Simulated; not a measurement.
# CaO (Fm-3m): H_O, q = −1

Wanted: the geometry of H_O at charge −1 in CaO (Fm-3m), and the states that it brings. We take a cell of 54 host atoms with 1 O taken out and 1 H put in.

Main program and level: unnamed code; plane-wave PAW DFT, r2SCAN and PBEsol; relaxation and single points of a defect supercell at fixed charge in a uniform background.

## (1) Set-up

The cell holds 54 atoms: 27 Ca, 26 O and 1 H. Cell: a = 10.173 Å, b = 10.173 Å, c = 10.173 Å, α = 60.0°, β = 60.0°, γ = 60.0°. It derives from CaO (space group Fm-3m). Nearest the centre at fractional (0.500, 0.500, 0.500): H28 at 0.00 Å, Ca51 at 2.40 Å, Ca47 at 2.40 Å, Ca35 at 2.40 Å, Ca45 at 2.40 Å, Ca29 at 2.40 Å, Ca33 at 2.40 Å, O22 at 3.39 Å. The cell carries charge −1.

The host's dielectric constants go in as inputs: 3.85 for the electrons alone, 16.67 with the ions, computed on the host (DFPT, PBEsol, on the r2SCAN cell), and a cell off the functional's own equilibrium shifts the ionic part.

The cell's shortest repeat is 10.2 Å.

The run is spin-polarised, with the moment locked to 2 μB.

## (2) Relaxation, r2SCAN

Random displacements of about 0.05 Å break the site symmetry at the start, so that the relaxation can reach a distorted minimum if there is one. Forces are taken at one point at (¼, ¼, ¼). The cell holds 1 electron more than the neutral one, with a uniform background that keeps it neutral on the whole. The moment is locked at 2 μB to get this spin state; other moments, where tried, are runs of their own.

Input file qm1_M2.relax/input.yaml:

```yaml
crystal:
  lattice:
    - [0.0, 7.19307716, 7.19307716]
    - [7.19307716, 0.0, 7.19307716]
    - [7.19307716, 7.19307716, 0.0]
  atoms:
    - { symbol: Ca, position: [0.0, 0.0, 0.0] }
    - { symbol: O, position: [0.16666667, 0.16666667, 0.16666667] }
    - { symbol: Ca, position: [0.0, 0.0, 0.33333333] }
    - { symbol: O, position: [0.16666667, 0.16666667, 0.5] }
    - { symbol: Ca, position: [0.0, 0.0, 0.66666667] }
    - { symbol: O, position: [0.16666667, 0.16666667, 0.83333333] }
    - { symbol: Ca, position: [0.0, 0.33333333, 0.0] }
    - { symbol: O, position: [0.16666667, 0.5, 0.16666667] }
    - { symbol: Ca, position: [0.0, 0.33333333, 0.33333333] }
    - { symbol: O, position: [0.16666667, 0.5, 0.5] }
    - { symbol: Ca, position: [0.0, 0.33333333, 0.66666667] }
    - { symbol: O, position: [0.16666667, 0.5, 0.83333333] }
    - { symbol: Ca, position: [0.0, 0.66666667, 0.0] }
    - { symbol: O, position: [0.16666667, 0.83333333, 0.16666667] }
    - { symbol: Ca, position: [0.0, 0.66666667, 0.33333333] }
    - { symbol: O, position: [0.16666667, 0.83333333, 0.5] }
    - { symbol: Ca, position: [0.0, 0.66666667, 0.66666667] }
    - { symbol: O, position: [0.16666667, 0.83333333, 0.83333333] }
    - { symbol: Ca, position: [0.33333333, 0.0, 0.0] }
    - { symbol: O, position: [0.5, 0.16666667, 0.16666667] }
    - { symbol: Ca, position: [0.33333333, 0.0, 0.33333333] }
    - { symbol: O, position: [0.5, 0.16666667, 0.5] }
    - { symbol: Ca, position: [0.33333333, 0.0, 0.66666667] }
    - { symbol: O, position: [0.5, 0.16666667, 0.83333333] }
    - { symbol: Ca, position: [0.33333333, 0.33333333, 0.0] }
    - { symbol: O, position: [0.5, 0.5, 0.16666667] }
    - { symbol: Ca, position: [0.33333333, 0.33333333, 0.33333333] }
    - { symbol: H, position: [0.5, 0.5, 0.5] }
    - { symbol: Ca, position: [0.33333333, 0.33333333, 0.66666667] }
    - { symbol: O, position: [0.5, 0.5, 0.83333333] }
    - { symbol: Ca, position: [0.33333333, 0.66666667, 0.0] }
    - { symbol: O, position: [0.5, 0.83333333, 0.16666667] }
    - { symbol: Ca, position: [0.33333333, 0.66666667, 0.33333333] }
    - { symbol: O, position: [0.5, 0.83333333, 0.5] }
    - { symbol: Ca, position: [0.33333333, 0.66666667, 0.66666667] }
    - { symbol: O, position: [0.5, 0.83333333, 0.83333333] }
    - { symbol: Ca, position: [0.66666667, 0.0, 0.0] }
    - { symbol: O, position: [0.83333333, 0.16666667, 0.16666667] }
    - { symbol: Ca, position: [0.66666667, 0.0, 0.33333333] }
    - { symbol: O, position: [0.83333333, 0.16666667, 0.5] }
    - { symbol: Ca, position: [0.66666667, 0.0, 0.66666667] }
    - { symbol: O, position: [0.83333333, 0.16666667, 0.83333333] }
    - { symbol: Ca, position: [0.66666667, 0.33333333, 0.0] }
    - { symbol: O, position: [0.83333333, 0.5, 0.16666667] }
    - { symbol: Ca, position: [0.66666667, 0.33333333, 0.33333333] }
    - { symbol: O, position: [0.83333333, 0.5, 0.5] }
    - { symbol: Ca, position: [0.66666667, 0.33333333, 0.66666667] }
    - { symbol: O, position: [0.83333333, 0.5, 0.83333333] }
    - { symbol: Ca, position: [0.66666667, 0.66666667, 0.0] }
    - { symbol: O, position: [0.83333333, 0.83333333, 0.16666667] }
    - { symbol: Ca, position: [0.66666667, 0.66666667, 0.33333333] }
    - { symbol: O, position: [0.83333333, 0.83333333, 0.5] }
    - { symbol: Ca, position: [0.66666667, 0.66666667, 0.66666667] }
    - { symbol: O, position: [0.83333333, 0.83333333, 0.83333333] }
  host:
    repeats: [3, 3, 3]
    atoms:
      - { symbol: Ca, position: [0.0, 0.0, 0.0] }
      - { symbol: O, position: [0.5, 0.5, 0.5] }
total_charge: -1
basis:
  ecutwfc: 500
  xc_grid: 2
hamiltonian:
  xc: r2scan
  pseudopotentials: { kind: paw, paw: { folder: soft_1 } }
kpoints:
  mp_grid: { grid: [1, 1, 1], shift: [0.25, 0.25, 0.25] }
magnetization:
  spin_polarized: true
  initial_magnetization: 2
  spin_locking: { lock_magnetization: hard }
scf:
  occupations: { method: fixed }
  max_iter: 100
output:
  forces: true
  charged_corrections:
    epsilon: 3.85
    static_epsilon: 16.67
    defect_position: [0.5, 0.5, 0.5]
relax:
  f_tol: 0.02
  max_steps: 80
  random_displacement: { amplitude: 0.05, seed: 1968 }
checkpoint:
  write: "../qm1_M2.relax.run"
  compress: false
  write_wavefunctions: true
  write_every: 100000
```

The run is started by

```bash
$ dft run input.yaml --threads 4 --pin off --max-ram 15073MiB --backend cpu --events-out ev --progress --plain --runs-dir out
```

Numbers of over 12 decimals in the logs are rounded to 6 here.

What it wrote:

```text
[... repeated set-up lines and file paths are left out, and long positions are rounded to six places ...]
Warning: This run holds its total moment fixed (magnetization.spin_locking.lock_magnetization: hard) and mixes its density by anderson or broyden (scf.mixing.algorithm, typed or taken by auto). [...]
Engine: dft, aarch64-unknown-linux-gnu
Pseudopotentials: kind: paw
Pseudopotential: Ca, paw, valence charge 10, recommended cutoff 500 eV (meta_gga), soft_1/Ca.paw
Pseudopotential: O, paw, valence charge 6, recommended cutoff 500 eV (meta_gga), soft_1/O.paw
Pseudopotential: H, paw, valence charge 1, recommended cutoff 500 eV (meta_gga), soft_1/H.paw
Functional definition: r2SCAN
  parameter k0 = 0.174
  parameter k1 = 0.065
  parameter a1 = 4.9479
  exchange = r2scan_x(k0 = k0, k1 = k1, a1 = a1)
  correlation = r2scan_c
Crystal: 54 atoms, lattice volume = 744.345 Å³
Basis set: ecut = 500 eV, 18883 PW (Γ), exchange–correlation on 150×150×150 points (8 copies of the dense FFT grid, shifted against one another)
Bands: 269, of which v1, the nominal top of the filled ones, is band 214 counted from 1 (213 counted from 0)
Symmetry: 1 space group operations
k-points: 1
Non-local potential: Ca, projectors of the file, l = 0: 3, l = 1: 2, l = 2: 2
Non-local potential: O, projectors of the file, l = 0: 2, l = 1: 2, l = 2: 1
Non-local potential: H, projectors of the file, l = 0: 2, l = 1: 1
PAW form: soft (Blöchl's): semilocal exchange-correlation on the pseudo side does not see the compensation charge
PAW frozen core: Ca, regenerated for the run's functional (the file was generated under x = pbe(κ = 0.804, μ = 0.219515), c = pbe(β = 0.066725))
PAW frozen core: O, regenerated for the run's functional (the file was generated under x = pbe(κ = 0.804, μ = 0.219515), c = pbe(β = 0.066725))
PAW one-centre angular grid: Ca, 302 points (default); XC on 160 Gauss nodes
PAW one-centre angular grid: O, 302 points (default); XC on 160 Gauss nodes
PAW one-centre angular grid: H, 302 points (default); XC on 160 Gauss nodes
Initial density: superposition of atomic densities (chi_scale 0.1, normalization cell, long waves kept (reshape's long-wave potential 0.31 eV rms))
Starting moments: Σ|m| = 2 μB on 54 of 54 sites
Initial wavefunctions: pseudopotential atomic-orbital guess
Functional: x = r2scan, c = r2scan; τ floored in thin density (d = 2e-4 eV/Å³)
SCF iter   1: F=—  HF=-64076.904631 eV  |F-HF|=—  |Δ(HF+E_count)|=         —  Δρ=4.81e-2 (↑4.81e-2 ↓4.66e-2)  dr2=6.57e1  dr2_τ=3.30e-1  dr2_m=8.80e-2  M=2.000 μB ∫|m|=2.025 μB  β_m=1.20  ethr=3.10e-3  ⟨swp⟩=12.0  Hψ=2892  notcnv=0  defer=100
preconditioner: auto → Resta (q_TF=auto, 2.488 Å⁻¹)  ε∞=3.1  [insulator: Δε(μ)=0.037 eV  Ē_g=18.287 eV  n_scr=180 (ndim 8)  ℏωp=26.3 eV  f_vac=0.000  ε∞_Penn≈3.1]
spin=Collinear: Resta preconditioning applied to the charge; magnetization (m = ρ↑ − ρ↓) channel mixes plain (no charge-response kernel on spin).
SCF iter   2: F=—  HF=-64069.203871 eV  |F-HF|=—  |Δ(HF+E_count)|=    7.70e0  Δρ=1.85e-2 (↑1.83e-2 ↓1.85e-2)  dr2=1.21e1  dr2_τ=2.49e-1  dr2_m=6.89e-3  M=2.000 μB ∫|m|=2.070 μB  β_m=1.20  ethr=3.10e-3  ⟨swp⟩=6.0  Hψ=1212  notcnv=0  defer=105  κ⁻¹=1.0e0(r=1)
SCF iter   3: F=—  HF=-64068.861807 eV  |F-HF|=—  |Δ(HF+E_count)|=   3.42e-1  Δρ=1.16e-2 (↑1.16e-2 ↓1.15e-2)  dr2=4.29e0  dr2_τ=4.93e-2  dr2_m=1.22e-2  M=2.000 μB ∫|m|=2.098 μB  β_m=1.20  ethr=2.82e-3  ⟨swp⟩=4.0  Hψ=763  notcnv=0  defer=106  κ⁻¹=5.0e-2(r=2)
SCF iter   4: F=—  HF=-64070.158428 eV  |F-HF|=—  |Δ(HF+E_count)|=    1.30e0  Δρ=6.36e-3 (↑6.32e-3 ↓6.36e-3)  dr2=1.46e0  dr2_τ=1.39e-2  dr2_m=4.46e-3  M=2.000 μB ∫|m|=2.161 μB  β_m=1.20  ethr=1.00e-3  ⟨swp⟩=6.0  Hψ=1153  notcnv=0  defer=106  κ⁻¹=7.1e-3(r=3)
SCF iter   5: F=—  HF=-64070.426907 eV  |F-HF|=—  |Δ(HF+E_count)|=   2.68e-1  Δρ=3.54e-3 (↑3.37e-3 ↓3.54e-3)  dr2=2.75e-1  dr2_τ=5.25e-3  dr2_m=4.12e-3  M=2.000 μB ∫|m|=2.250 μB  β_m=1.20  ethr=3.40e-4  ⟨swp⟩=6.0  Hψ=773  notcnv=0  defer=107  κ⁻¹=4.2e-3(r=4)
SCF iter   6: F=—  HF=-64070.550087 eV  |F-HF|=—  |Δ(HF+E_count)|=   1.23e-1  Δρ=1.74e-3 (↑1.74e-3 ↓1.74e-3)  dr2=8.24e-2  dr2_τ=1.19e-3  dr2_m=7.81e-4  M=2.000 μB ∫|m|=2.250 μB  β_m=1.20  ethr=6.43e-5  ⟨swp⟩=6.0  Hψ=963  notcnv=0  defer=106  κ⁻¹=6.0e-4(r=5)
SCF iter   7: F=—  HF=-64070.558074 eV  |F-HF|=—  |Δ(HF+E_count)|=   7.99e-3  Δρ=1.05e-3 (↑1.05e-3 ↓1.05e-3)  dr2=2.76e-2  dr2_τ=4.46e-4  dr2_m=1.68e-4  M=2.000 μB ∫|m|=2.233 μB  β_m=1.20  ethr=1.93e-5  ⟨swp⟩=5.0  Hψ=621  notcnv=0  defer=106  κ⁻¹=2.7e-4(r=6)
SCF iter   8: F=—  HF=-64070.565358 eV  |F-HF|=—  |Δ(HF+E_count)|=   7.28e-3  Δρ=4.09e-4 (↑4.09e-4 ↓3.84e-4)  dr2=8.61e-3  dr2_τ=7.38e-5  dr2_m=2.42e-4  M=2.000 μB ∫|m|=2.230 μB  β_m=1.20  ethr=6.45e-6  ⟨swp⟩=4.5  Hψ=900  notcnv=0  defer=106  κ⁻¹=6.0e-5(r=7)
SCF iter   9: F=—  HF=-64070.567705 eV  |F-HF|=—  |Δ(HF+E_count)|=   2.35e-3  Δρ=1.91e-4 (↑1.90e-4 ↓1.91e-4)  dr2=1.44e-3  dr2_τ=1.95e-5  dr2_m=3.77e-5  M=2.000 μB ∫|m|=2.234 μB  β_m=1.20  ethr=2.01e-6  ⟨swp⟩=4.0  Hψ=895  notcnv=0  defer=106  κ⁻¹=1.5e-5(r=8)
SCF iter  10: F=—  HF=-64070.568070 eV  |F-HF|=—  |Δ(HF+E_count)|=   3.65e-4  Δρ=1.15e-4 (↑1.14e-4 ↓1.15e-4)  dr2=2.51e-4  dr2_τ=7.25e-6  dr2_m=1.77e-6  M=2.000 μB ∫|m|=2.234 μB  β_m=1.20  ethr=3.36e-7  ⟨swp⟩=3.5  Hψ=677  notcnv=0  defer=106  κ⁻¹=2.2e-5(r=8)
SCF iter  11: F=—  HF=-64070.568187 eV  |F-HF|=—  |Δ(HF+E_count)|=   1.17e-4  Δρ=6.41e-5 (↑6.41e-5 ↓6.37e-5)  dr2=7.11e-5  dr2_τ=2.06e-6  dr2_m=6.39e-7  M=2.000 μB ∫|m|=2.233 μB  β_m=1.20  ethr=5.88e-8  ⟨swp⟩=2.5  Hψ=765  notcnv=0  defer=106  κ⁻¹=1.6e-5(r=8)
SCF iter  12: F=—  HF=-64070.568226 eV  |F-HF|=—  |Δ(HF+E_count)|=   3.90e-5  Δρ=2.59e-5 (↑2.59e-5 ↓2.33e-5)  dr2=1.74e-5  dr2_τ=2.16e-7  dr2_m=4.03e-7  M=2.000 μB ∫|m|=2.232 μB  β_m=1.20  ethr=1.66e-8  ⟨swp⟩=3.5  Hψ=880  notcnv=0  defer=106  κ⁻¹=7.8e-6(r=8)
SCF iter  13: F=—  HF=-64070.568231 eV  |F-HF|=—  |Δ(HF+E_count)|=   5.14e-6  Δρ=1.74e-5 (↑1.74e-5 ↓1.39e-5)  dr2=9.33e-6  dr2_τ=6.64e-8  dr2_m=8.00e-8  M=2.000 μB ∫|m|=2.232 μB  β_m=1.20  ethr=2.34e-9  ⟨swp⟩=4.0  Hψ=1406  notcnv=0  κ⁻¹=6.9e-6(r=8)
SCF iter  14: F=-64070.568233 eV  HF=-64070.568233 eV  |F-HF|=2.51e-7  |Δ(HF+E_count)|=   1.53e-6  Δρ=1.11e-5 (↑1.11e-5 ↓1.01e-5)  dr2=4.00e-6  dr2_τ=3.98e-8  dr2_m=2.61e-8  M=2.000 μB ∫|m|=2.231 μB  ethr=2.18e-9  ⟨swp⟩=4.0  Hψ=1351  notcnv=0
SCF 1 converged in 14 iterations: F = -64070.568233 eV  dr2 = 4.00e-6
  greatest PAW one-centre occupation: 0.995 electrons in one spin orbital (limit 2), on the Ca atom at site 36 (counted from 0), in its partial waves of l = 0
[...]
SCF iter   5: F=—  HF=-64071.405642 eV  |F-HF|=—  |Δ(HF+E_count)|=   1.45e-3  Δρ=1.45e-5 (↑1.29e-5 ↓1.45e-5)  dr2=5.75e-6  dr2_τ=8.01e-8  dr2_m=1.05e-7  M=2.000 μB ∫|m|=2.259 μB  β_m=1.20  ethr=2.17e-8  ⟨swp⟩=2.5  Hψ=784  notcnv=0  defer=94  κ⁻¹=8.7e-4(r=4)
SCF iter   6: F=—  HF=-64071.405643 eV  |F-HF|=—  |Δ(HF+E_count)|=   1.52e-6  Δρ=6.99e-6 (↑6.99e-6 ↓6.64e-6)  dr2=1.19e-6  dr2_τ=1.50e-8  dr2_m=3.70e-8  M=2.000 μB ∫|m|=2.259 μB  β_m=1.20  ethr=1.34e-9  ⟨swp⟩=3.0  Hψ=902  notcnv=0  defer=94  κ⁻¹=3.3e-4(r=5)
SCF iter   7: F=—  HF=-64071.405644 eV  |F-HF|=—  |Δ(HF+E_count)|=   6.15e-7  Δρ=4.12e-6 (↑4.06e-6 ↓4.12e-6)  dr2=3.75e-7  dr2_τ=5.64e-9  dr2_m=1.24e-8  M=2.000 μB ∫|m|=2.259 μB  β_m=1.20  ethr=2.78e-10  ⟨swp⟩=2.5  Hψ=921  notcnv=0  defer=94  κ⁻¹=2.4e-4(r=6)
SCF iter   8: F=—  HF=-64071.405644 eV  |F-HF|=—  |Δ(HF+E_count)|=   3.14e-7  Δρ=1.75e-6 (↑1.56e-6 ↓1.75e-6)  dr2=4.30e-8  dr2_τ=1.32e-9  dr2_m=3.10e-9  M=2.000 μB ∫|m|=2.259 μB  β_m=1.20  ethr=2.34e-11  ⟨swp⟩=2.0  Hψ=1427  notcnv=0  κ⁻¹=4.8e-5(r=7)
SCF iter   9: F=—  HF=-64071.405644 eV  |F-HF|=—  |Δ(HF+E_count)|=   3.99e-8  Δρ=1.05e-6 (↑1.05e-6 ↓7.98e-7)  dr2=1.78e-8  dr2_τ=3.99e-10  dr2_m=9.88e-10  M=2.000 μB ∫|m|=2.259 μB  β_m=1.20  ethr=1.01e-11  ⟨swp⟩=3.0  Hψ=1245  notcnv=0  κ⁻¹=7.2e-6(r=8)
SCF iter  10: F=—  HF=-64071.405644 eV  |F-HF|=—  |Δ(HF+E_count)|=   1.18e-8  Δρ=7.46e-7 (↑7.46e-7 ↓5.79e-7)  dr2=1.04e-8  dr2_τ=2.05e-10  dr2_m=4.32e-10  M=2.000 μB ∫|m|=2.259 μB  β_m=1.20  ethr=4.17e-12  ⟨swp⟩=2.5  Hψ=975  notcnv=0  κ⁻¹=1.4e-5(r=8)
SCF iter  11: F=-64071.405644 eV  HF=-64071.405644 eV  |F-HF|=2.62e-10  |Δ(HF+E_count)|=   6.83e-9  Δρ=3.42e-7 (↑3.42e-7 ↓3.18e-7)  dr2=2.92e-9  dr2_τ=4.56e-11  dr2_m=3.94e-11  M=2.000 μB ∫|m|=2.259 μB  ethr=2.43e-12  ⟨swp⟩=2.5  Hψ=976  notcnv=0
SCF 12 converged in 11 iterations: F = -64071.405644 eV  dr2 = 2.92e-9
relax step  12: F+E_penalty+E_count = -64071.40564406 eV  Δ(F+E_penalty+E_count) = -1.690e-5 eV  max|allowed force component| = 8.564e-3 eV/Å  Δτ_max = 0.0026 Å  (11 SCF iters, accepted)
NSCF: frozen V_eff on 1 k-points
the band table was solved once a step of the walk had ended and its energy, with any forces and stress, was formed, with the checks that follow a solve (2431 applications of the Hamiltonian). They found nothing against the state; [...]
iter 1 solved again at ethr=1.00e-12 eV; its pass at ethr=3.10e-3 eV (dr2=2.93e-9 eV) is discarded
SCF iter   1: F=—  HF=-64071.405644 eV  |F-HF|=—  |Δ(HF+E_count)|=         —  Δρ=3.44e-7 (↑3.44e-7 ↓3.16e-7)  dr2=2.92e-9  dr2_τ=4.60e-11  dr2_m=4.24e-11  M=2.000 μB ∫|m|=2.259 μB  β_m=1.20  ethr=1.00e-12  ⟨swp⟩=2.0  Hψ=1915  notcnv=0
SCF iter   2: F=-64071.405644 eV  HF=-64071.405644 eV  |F-HF|=2.26e-10  |Δ(HF+E_count)|=  2.55e-10  Δρ=2.69e-7 (↑2.69e-7 ↓2.45e-7)  dr2=1.97e-9  dr2_τ=2.35e-11  dr2_m=4.38e-12  M=2.000 μB ∫|m|=2.259 μB  ethr=1.00e-12  ⟨swp⟩=2.0  Hψ=764  notcnv=0
SCF 13 converged in 2 iterations: F = -64071.405644 eV  dr2 = 1.97e-9
NSCF: frozen V_eff on 1 k-points
the band table was solved once a step of the walk had ended and its energy, with any forces and stress, was formed, with the checks that follow a solve (1735 applications of the Hamiltonian). They found nothing against the state; [...]
SCF converged after 2 iterations
Stability not checked: this state was not tested for a lower state beside it, because the mixer in use, unlike msr1, does not test its closes by its own steps (another_mixer; see scf.mixing.algorithm and scf.lower_state_search)
Magnetization: 2.0000 μB (215.0000 up, 213.0000 down)
Absolute magnetization: 2.2611 μB (∫|ρ↑−ρ↓|, with the PAW one-centre terms)
Spin contamination: 0.0011 ħ² per cell (⟨S²⟩ above its minimum at these occupations)
Per-site moments (μB) at R_I (Å): [(0.037013, 0.989024), (-0.00177668, 0.986910), (0.029325, 0.988371), [... 51 left out ...]
Free energy (F): -64071.405644 eV
Harris-Foulkes:  -64071.405644 eV  (|F-HF|=2.26e-10)
Internal energy: -64071.405644 eV  (E = F + TS)
E sigma→0 (E₀):  -64071.405644 eV
Fermi energy:    11.944968 (↑ 11.944968, ↓ 7.217914) eV
--- Per-component energies (eV) ---
  E_band       = -3055.632521
  E_kinetic    = 11391.280409
  E_local      = -24141.455467  (includes V_loc(G=0)·N_el)
  E_nonlocal   = 3766.646976
  E_hartree    = 8064.804248
  E_xc         = -5351.055437
  E_vxc        = -7617.871904  (∫ρ·V_xc dr)
  E_paw        = -27804.707807  (= ΣΔE_a)
  E_vpaw       = -3050.632038  (= ΣTr[D̂ρ^β])
  E_aug_tail   = 0.006845  (compensation charges beyond the density's cutoff)
  E_vtau       = 466.784158  (kinetic-family band-sum trace: ∫τ·v_τ [+ j·A + Jᵃ·Aᵃ] dr)
  E_ewald      = -29990.136971
  E_core_change = -6.788439  (= ΣΔE_core)
  E_smearing   = -0.000000  (= −TS)
  E_closure    = -0.000000  (closes the sum)
  E_deformation_potential = -19.228281  (in the stress; not in F)
  Σ components = -64071.405644   (vs F -64071.405644, Δ=0.00e0)
--- Forces (eV/Å), atoms counted from 1 ---
  atom   1  Ca    -0.00059432     0.00016039    -0.00025995
  atom   2  O     -0.00305669     0.00097397    -0.00228890
  [... 9 atoms left out ...]
  atom  12  O      0.00037189    -0.00018244     0.00180509
  [... 15 atoms left out ...]
  atom  28  H      0.00002249     0.00031420    -0.00042616
  atom  29  Ca    -0.00497078     0.00347427     0.00185047
  atom  30  O      0.00713282    -0.00090426     0.00146872
  [... 1 atom left out ...]
  atom  32  O     -0.00507238     0.00040565    -0.00002675
  atom  33  Ca     0.00733645    -0.00140987     0.00248024
  [... 1 atom left out ...]
  atom  35  Ca    -0.00642825    -0.00468027     0.00397030
  [... 9 atoms left out ...]
  atom  45  Ca     0.00147718     0.00111322    -0.00002879
  [... 1 atom left out ...]
  atom  47  Ca    -0.00726697     0.00304327    -0.00583815
  [... 3 atoms left out ...]
  atom  51  Ca    -0.00173087     0.00144523    -0.00287020
  [... 3 atoms left out ...]
  max |Σ_I F_I| component: 2.35e-2 eV/Å
--- Charged-cell corrections in eV (Makov–Payne, q = -1.000 e, ε = 16.670) ---
  F (periodic)     = -64071.405644  (uncorrected; the corrections below are reported, never added to it)
  E_corr1          = +0.137647  (monopole, q²α_M/2εL)
  F Makov-Payne    = -64071.267997  (F + E_corr1; no measured alignment; for a localised charge, not one spread in a band: unchecked)
  no potential alignment in this run, which stands beside a crystal: run the host's input off dft write-host-input, and read the two finished runs by dft place-levels (neither reads a slab, a wire or a sheet, whose cell leaves a vacuum)
--- Band table (eV) ---
  k-point 0 ↑: bands = ["-31.7137", "-31.6964", "-31.6801", "-31.6761", [... 261 left out ...] "15.7476", "15.7653", "15.8187", "15.8318"]
  k-point 0 ↓: bands = ["-31.6644", "-31.6465", "-31.6308", "-31.6265", [... 261 left out ...] "15.8323", "15.8345", "15.8938", "15.8949"]
--- Relaxed structure (12 steps of the walk, 12 accepted, 0 SCFs on fresh bases) ---
  F+E_penalty+E_count = -64071.40564406 eV   max|allowed force component| = 8.564e-3 eV/Å
  atoms:
    - { symbol: Ca, position: [0.000182, -0.000280, -2.9597331005870128e-5] }
    - { symbol: O, position: [0.166831, 0.166605, 0.166697] }
    [... 9 atoms left out ...]
    - { symbol: O, position: [0.168646, 0.500120, 0.830937] }
    [... 15 atoms left out ...]
    - { symbol: H, position: [0.500192, 0.499736, 0.499968] }
    - { symbol: Ca, position: [0.326348, 0.326464, 0.673364] }
    - { symbol: O, position: [0.500536, 0.499643, 0.831250] }
    [... 1 atom left out ...]
    - { symbol: O, position: [0.499609, 0.831196, 0.169323] }
    - { symbol: Ca, position: [0.327526, 0.672083, 0.326580] }
    [... 1 atom left out ...]
    - { symbol: Ca, position: [0.327386, 0.672514, 0.673691] }
    [... 9 atoms left out ...]
    - { symbol: Ca, position: [0.672774, 0.326741, 0.326692] }
    [... 1 atom left out ...]
    - { symbol: Ca, position: [0.673016, 0.327556, 0.673022] }
    [... 3 atoms left out ...]
    - { symbol: Ca, position: [0.673585, 0.673411, 0.326620] }
    [... 3 atoms left out ...]
```

Wall time 8.1 min (4 threads of Arm Neoverse V1, shared host); peak memory 3.2 GiB.

(Continued in part 2 of 2.)

[Logs are printed without paths, hosts, clocks, repeated set-up lines and the standing remarks that a program may print on its own settings, such as how far it seeks lower states.]

[Hosts, paths, dates, database ids (printed as entryN), source tags and the programs' standing remarks are cut or masked in the printed files.]

[A defect's name tells the site on which it was built; relaxed atoms can leave that site.]

[For some hosts the program warned that the k-mesh of the response run may be too coarse for force constants and the static dielectric constant; such warnings are not shown here.]
